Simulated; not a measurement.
## solid I2 (Cmce) as a reference phase

Aim: the relaxed structure and energy per atom of solid I2 (Cmce), a reference for formation energies.

Main program and level: unnamed code; plane-wave PAW DFT, PBEsol; relaxation of a reference phase for chemical potentials; PAW set soft_1.

**1. The structure**

It takes space group Cmce (No. 64, orthorhombic). Conventional cell: a = 7.159 Å, b = 4.691 Å, c = 9.801 Å, α = 90.00°, β = 90.00°, γ = 90.00°. I has 1 I at 2.72 Å nearest.

**2. Reference phase**

Cell and atoms are relaxed together, until forces and stress fall under their thresholds.

File pbesol/input.yaml:

```yaml
crystal:
  lattice:
    - [3.57945, -2.34575, 0.0]
    - [3.57945, 2.34575, 0.0]
    - [0.0, 0.0, 9.8014]
  atoms:
    - { symbol: I, position: [0.845997, 0.154003, 0.117423] }
    - { symbol: I, position: [0.654003, 0.345997, 0.617423] }
    - { symbol: I, position: [0.154003, 0.845997, 0.882577] }
    - { symbol: I, position: [0.345997, 0.654003, 0.382577] }
basis:
  ecutwfc: 420
  xc_grid: 2
hamiltonian:
  xc: pbesol
  pseudopotentials: { kind: paw, paw: { folder: soft_1 }, xc_functional: pbe }
kpoints:
  mp_grid: { grid: [7, 7, 3] }
scf:
  occupations: { method: fermi_dirac, width: 0.01 }
  max_iter: 150
output:
  forces: true
  stress: true
relax:
  f_tol: 0.01
  max_steps: 60
  cell: {}
checkpoint:
  write: "../pbesol.run"
  compress: false
  write_wavefunctions: false
  write_every: 100000
```

Started as:

```bash
$ dft run input.yaml --threads 2 --pin off --max-ram 7536MiB --backend cpu --events-out ev --progress --plain --runs-dir out
```

Numbers of over 12 decimals in the logs are rounded to 6 here.

The log of the run:

```text
[... repeated set-up lines and file paths are left out, and long positions are rounded to six places ...]
Engine: dft, aarch64-unknown-linux-gnu
Pseudopotentials: kind: paw
Pseudopotential: I, paw, valence charge 17, recommended cutoff 420 eV (normal), soft_1/I.paw
Functional definition: PBEsol
  exchange = pbesol_x
  correlation = pbesol_c
Crystal: 4 atoms, lattice volume = 164.595 Å³
Basis set: ecut = 420 eV, 3205 PW (Γ), exchange–correlation on 60×60×144 points (8 copies of the dense FFT grid, shifted against one another)
Bands: 41, of which v1, the nominal top of the filled ones, is band 34 counted from 1 (33 counted from 0)
Symmetry: 8 space group operations
Space group: Cmce (ITA 64), of the structure as read, at distance tolerance 5.5e-5 Å
k-points: 32 of 147
Non-local potential: I, projectors of the file, l = 0: 2, l = 1: 2, l = 2: 2, l = 3: 1
PAW form: soft (Blöchl's): semilocal exchange-correlation on the pseudo side does not see the compensation charge
PAW frozen core: I, regenerated for the run's functional, and the local potential with it (the file was generated under x = pbe(κ = 0.804, μ = 0.219515), c = pbe(β = 0.066725))
PAW one-centre angular grid: I, 590 points (default); XC on 64 Gauss nodes
Initial density: superposition of atomic densities (chi_scale 0.1, normalization cell)
Initial wavefunctions: pseudopotential atomic-orbital guess
Functional: x = pbesol(κ = 0.804, μ = 0.123457), c = pbesol(β = 0.046)
SCF iter   1: F=—  HF=-29729.674346 eV  |F-HF|=—  |Δ(HF+E_count)|=         —  Δρ=2.20e-2  dr2=6.98e-1  ethr=3.10e-3  ⟨swp⟩=9.5  Hψ=6370  notcnv=0
preconditioner: auto → Resta (q_TF=auto, 2.355 Å⁻¹)  ε∞=3.3  [insulator: Δε(μ)=1.360 eV  Ē_g=10.145 eV  σ=0.010 eV  W_gap=1.00  n_scr=36 (ndim 8)  ℏωp=15.3 eV  f_vac=0.030  D(μ)=0.00/eV (n_scr^D=0)  ε∞_Penn≈3.3]
SCF iter   2: F=—  HF=-29729.487551 eV  |F-HF|=—  |Δ(HF+E_count)|=   1.87e-1  Δρ=1.17e-2  dr2=2.05e-1  ethr=1.03e-3  ⟨swp⟩=2.8  Hψ=1779  notcnv=0  defer=64
SCF iter   3: F=—  HF=-29729.418488 eV  |F-HF|=—  |Δ(HF+E_count)|=   6.91e-2  Δρ=1.15e-3  dr2=1.73e-3  ethr=3.01e-4  ⟨swp⟩=3.1  Hψ=2018  notcnv=0  defer=64
SCF iter   4: F=—  HF=-29729.419539 eV  |F-HF|=—  |Δ(HF+E_count)|=   1.05e-3  Δρ=4.60e-4  dr2=3.70e-4  ethr=2.55e-6  ⟨swp⟩=3.6  Hψ=2744  notcnv=0  defer=64
SCF iter   5: F=—  HF=-29729.419690 eV  |F-HF|=—  |Δ(HF+E_count)|=   1.51e-4  Δρ=1.13e-4  dr2=2.30e-5  ethr=5.44e-7  ⟨swp⟩=2.0  Hψ=1809  notcnv=0  defer=64
SCF iter   6: F=—  HF=-29729.419688 eV  |F-HF|=—  |Δ(HF+E_count)|=   1.94e-6  Δρ=3.45e-5  dr2=2.11e-6  ethr=3.38e-8  ⟨swp⟩=2.7  Hψ=2128  notcnv=0  defer=64
SCF iter   7: F=—  HF=-29729.419690 eV  |F-HF|=—  |Δ(HF+E_count)|=   1.87e-6  Δρ=1.21e-5  dr2=1.98e-7  ethr=3.11e-9  ⟨swp⟩=2.3  Hψ=1883  notcnv=0  defer=64
SCF iter   8: F=-29729.419690 eV  HF=-29729.419690 eV  |F-HF|=1.79e-9  |Δ(HF+E_count)|=   3.73e-9  Δρ=2.62e-6  dr2=1.04e-8  ethr=1.47e-10  ⟨swp⟩=5.0  Hψ=4360  notcnv=0
SCF 1 converged in 8 iterations: F = -29729.419690 eV  dr2 = 1.04e-8
  greatest PAW one-centre occupation: 0.999 electrons in one spin orbital (limit 2), on the I atom at site 2 (counted from 0), in its partial waves of l = 2
relax step   1: F+E_penalty+E_count = -29729.41969024 eV  Δ(F+E_penalty+E_count) = +0.000e0 eV  max|allowed force component| = 4.414e-1 eV/Å  Δτ_max = 0.0000 Å  P = -0.254 GPa  Ω = 164.595 Å³  (8 SCF iters, dr2 threshold 1.00e-7 eV, accepted)
[... the SCF cycles and remarks between the steps are left out from here to the last step ...]
relax step   2: F+E_penalty+E_count = -29729.45616498 eV  Δ(F+E_penalty+E_count) = -3.647e-2 eV  max|allowed force component| = 2.772e-1 eV/Å  Δτ_max = 0.0976 Å  P = +1.519 GPa  Ω = 153.340 Å³  energy of the carried Pulay correction = +1.367e-3 eV  (6 SCF iters, dr2 threshold 4.00e-7 eV, accepted)
relax step   3: F+E_penalty+E_count = -29729.52596521 eV  Δ(F+E_penalty+E_count) = -6.980e-2 eV  max|allowed force component| = 7.280e-2 eV/Å  Δτ_max = 0.0902 Å  P = -0.574 GPa  Ω = 158.247 Å³  energy of the carried Pulay correction = +7.593e-4 eV  (5 SCF iters, dr2 threshold 4.00e-7 eV, accepted)
relax step   4: F+E_penalty+E_count = -29729.53864953 eV  Δ(F+E_penalty+E_count) = -1.268e-2 eV  max|allowed force component| = 3.458e-2 eV/Å  Δτ_max = 0.0099 Å  P = +0.015 GPa  Ω = 156.458 Å³  energy of the carried Pulay correction = +9.787e-4 eV  (4 SCF iters, dr2 threshold 4.00e-7 eV, accepted)
relax step   5: F+E_penalty+E_count = -29729.54132799 eV  Δ(F+E_penalty+E_count) = -2.678e-3 eV  max|allowed force component| = 3.182e-3 eV/Å  Δτ_max = 0.0057 Å  P = +0.117 GPa  Ω = 157.025 Å³  energy of the carried Pulay correction = +9.088e-4 eV  (5 SCF iters, dr2 threshold 1.14e-7 eV, accepted)
relax step   6: F+E_penalty+E_count = -29729.54279650 eV  Δ(F+E_penalty+E_count) = -1.469e-3 eV  max|allowed force component| = 7.572e-3 eV/Å  Δτ_max = 0.0007 Å  P = +0.082 GPa  Ω = 158.084 Å³  energy of the carried Pulay correction = +7.791e-4 eV  (5 SCF iters, dr2 threshold 1.79e-7 eV, accepted)
relax step   7: F+E_penalty+E_count = -29729.54336990 eV  Δ(F+E_penalty+E_count) = -5.734e-4 eV  max|allowed force component| = 1.051e-2 eV/Å  Δτ_max = 0.0127 Å  P = +0.029 GPa  Ω = 158.247 Å³  energy of the carried Pulay correction = +7.593e-4 eV  (5 SCF iters, dr2 threshold 1.16e-7 eV, accepted)
relax step   8: F+E_penalty+E_count = -29729.54354833 eV  Δ(F+E_penalty+E_count) = -1.784e-4 eV  max|allowed force component| = 9.825e-4 eV/Å  Δτ_max = 0.0054 Å  P = +0.006 GPa  Ω = 158.595 Å³  energy of the carried Pulay correction = +7.169e-4 eV  (5 SCF iters, dr2 threshold 6.90e-9 eV, accepted)
Initial wavefunctions: pseudopotential atomic-orbital guess (no wavefunctions were taken with the density)
iter 1 solved again at ethr=4.58e-7 eV; its pass at ethr=3.10e-3 eV (dr2=3.12e-4 eV) is discarded
SCF iter   1: F=—  HF=-29729.541977 eV  |F-HF|=—  |Δ(HF+E_count)|=         —  Δρ=1.92e-4  dr2=2.14e-6  ethr=4.58e-7  ⟨swp⟩=4.6  Hψ=10130  notcnv=0
SCF iter   2: F=—  HF=-29729.542520 eV  |F-HF|=—  |Δ(HF+E_count)|=   5.43e-4  Δρ=9.73e-5  dr2=5.19e-7  ethr=3.15e-9  ⟨swp⟩=2.1  Hψ=2021  notcnv=0
SCF iter   3: F=—  HF=-29729.542718 eV  |F-HF|=—  |Δ(HF+E_count)|=   1.98e-4  Δρ=4.18e-6  dr2=5.59e-9  ethr=7.64e-10  ⟨swp⟩=2.0  Hψ=1760  notcnv=0
SCF iter   4: F=—  HF=-29729.542719 eV  |F-HF|=—  |Δ(HF+E_count)|=   1.58e-7  Δρ=1.01e-6  dr2=5.96e-10  ethr=8.22e-12  ⟨swp⟩=2.0  Hψ=2400  notcnv=0
SCF iter   5: F=-29729.542719 eV  HF=-29729.542719 eV  |F-HF|=5.46e-11  |Δ(HF+E_count)|=   1.12e-8  Δρ=1.23e-7  dr2=2.83e-11  ethr=1.00e-12  ⟨swp⟩=4.8  Hψ=5838  notcnv=0
SCF 9 converged in 5 iterations: F = -29729.542719 eV  dr2 = 2.83e-11
relax step   9: F+E_penalty+E_count = -29729.54271860 eV  Δ(F+E_penalty+E_count) = +8.297e-4 eV  max|allowed force component| = 1.007e-3 eV/Å  Δτ_max = 0.0000 Å  P = +0.003 GPa  Ω = 158.595 Å³  stress off target by 7.11e-3 GPa  SCF on the basis re-selected at this cell (its energy is not comparable with the rows above)  (5 SCF iters)
basis re-selected at this cell: Δ(F+E_penalty+E_count) = +8.297e-4 eV, ΔP = -0.003 GPa vs the last step (what re-selecting the basis moved, of the pressure what is left beyond the Pulay correction that the steps carried, after the strain that the cell walked [...]
SCF converged after 5 iterations
Free energy (F): -29729.542719 eV
Harris-Foulkes:  -29729.542719 eV  (|F-HF|=5.46e-11)
Internal energy: -29729.542719 eV  (E = F + TS)
E sigma→0 (E₀):  -29729.542719 eV
Fermi energy:    6.254496 eV
--- Per-component energies (eV) ---
  E_band       = -1537.122684
  E_kinetic    = 636.553612
  E_local      = -8599.940491  (includes V_loc(G=0)·N_el)
  E_nonlocal   = 461.279680
  E_hartree    = 3852.551844
  E_xc         = -429.665340
  E_vxc        = -444.442363  (∫ρ·V_xc dr)
  E_paw        = -18803.858589  (= ΣΔE_a)
  E_vpaw       = -1295.667258  (= ΣTr[D̂ρ^β])
  E_aug_tail   = -0.009825  (compensation charges beyond the density's cutoff)
  E_ewald      = -6848.102153
  E_core_change = 1.648543  (= ΣΔE_core)
  E_smearing   = -0.000000  (= −TS)
  E_closure    = 0.000000  (closes the sum)
  Σ components = -29729.542719   (vs F -29729.542719, Δ=0.00e0)
--- Forces (eV/Å), atoms counted from 1 ---
  atom   1  I     -0.00000000     0.00100677    -0.00001580
  atom   2  I      0.00000000    -0.00100677    -0.00001580
  atom   3  I      0.00000000    -0.00100677     0.00001580
  atom   4  I     -0.00000000     0.00100677     0.00001580
  max |Σ_I F_I| component: 6.94e-18 eV/Å
--- Stress (GPa, compression-positive) ---
        0.007113       0.000000       0.000000
        0.000000       0.002115      -0.000000
        0.000000      -0.000000      -0.001081
  P = ⅓ Tr σ = 0.0027 GPa (0.027 kbar)
--- Relaxed structure (8 steps of the walk, 8 accepted, 1 SCFs on fresh bases) ---
  F+E_penalty+E_count = -29729.54271860 eV   max|allowed force component| = 1.007e-3 eV/Å   (the final SCF, on the basis selected at the relaxed cell)
  cell:  # Å, volume = 158.5946 Å³
    - [3.750547, -2.196493, 0]
    - [3.750547, 2.196493, 0]
    - [0, 0, 9.625738]
  atoms:
    - { symbol: I, position: [0.826575, 0.173425, 0.122763] }
    - { symbol: I, position: [0.673425, 0.326575, 0.622763] }
    - { symbol: I, position: [0.173425, 0.826575, 0.877237] }
    - { symbol: I, position: [0.326575, 0.673425, 0.377237] }
```

Wall time 83 s (2 threads of Arm Neoverse V2, shared host); peak memory 0.47 GiB.

Step by step:

| step | energy less that of the first step (eV) | largest force component (eV/Å) | pressure (GPa) | volume (Å³) |
| --- | --- | --- | --- | --- |
| 1 | 0.0000 | 0.4414 | -0.25 | 164.59 |
| 2 | -0.0365 | 0.2772 | 1.52 | 153.34 |
| 3 | -0.1063 | 0.0728 | -0.57 | 158.25 |
| 4 | -0.1190 | 0.0346 | 0.02 | 156.46 |
| 5 | -0.1216 | 0.0032 | 0.12 | 157.03 |
| 6 | -0.1231 | 0.0076 | 0.08 | 158.08 |
| 7 | -0.1237 | 0.0105 | 0.03 | 158.25 |
| 8 | -0.1239 | 0.0010 | 0.01 | 158.59 |
| 9* | -0.1230 | 0.0010 | 0.00 | 158.59 |

Relaxation steps marked * repeat the geometry before them on a plane-wave basis chosen anew for their cell, so energy and pressure can jump there.

Forces are held to the 8 operations that the run works with; a distortion that breaks them can't arise in this run.

| conventional cell, symmetrised | before | after | change |
| --- | --- | --- | --- |
| a (Å) | 7.159 | 7.501 | +4.8 % |
| b (Å) | 4.691 | 4.393 | -6.4 % |
| c (Å) | 9.801 | 9.626 | -1.8 % |
| volume (Å³/atom) | 41.15 | 39.65 | -3.6 % |

The atoms that moved most (Å, as changes of fractional coordinates times the final cell):

| atom | dx | dy | dz | length |
| --- | --- | --- | --- | --- |
| I4 | 0.000 | 0.085 | -0.051 | 0.100 |
| I1 | 0.000 | 0.085 | 0.051 | 0.100 |
| I2 | 0.000 | -0.085 | 0.051 | 0.100 |
| I3 | 0.000 | -0.085 | -0.051 | 0.100 |

The relaxed structure:

```xyz
4
Lattice="3.7505 -2.1965 0.0000 3.7505 2.1965 0.0000 0.0000 0.0000 9.6257" Properties=species:S:1:pos:R:3 pbc="T T T"
I     3.7505   -1.4346    1.1817
I     3.7505   -0.7619    5.9946
I     3.7505    1.4346    8.4441
I     3.7505    0.7619    3.6312
```

This step gave:

* energy per atom on the program's zero: -7432.3857 eV

The relaxation ends with a largest force component of 0.0010 eV/Å and a pressure of 0.00 GPa.

**3. Results**

```json
{
  "volume per atom, start and end": "41.15 and 39.65 Å³",
  "cell vectors at the end, lengths": "4.346, 4.346, 9.626 Å"
}
```

In words: The cell shrank by 3.6 % in volume. First to last step the energy falls by 0.123 eV, across changes of basis; the largest move, 0.10 Å, is that of I4 and 3 other atoms alike. The energy per atom is on the program's own zero and has a meaning only in differences between runs alike.

[Logs are printed without paths, hosts, clocks, repeated set-up lines and the standing remarks that a program may print on its own settings, such as how far it seeks lower states.]

[Elemental Th, Pa, Ac and Ra were run at their measured lattice, without relaxation.]

[Hosts, paths, dates, database ids (printed as entryN), source tags and the programs' standing remarks are cut or masked in the printed files.]
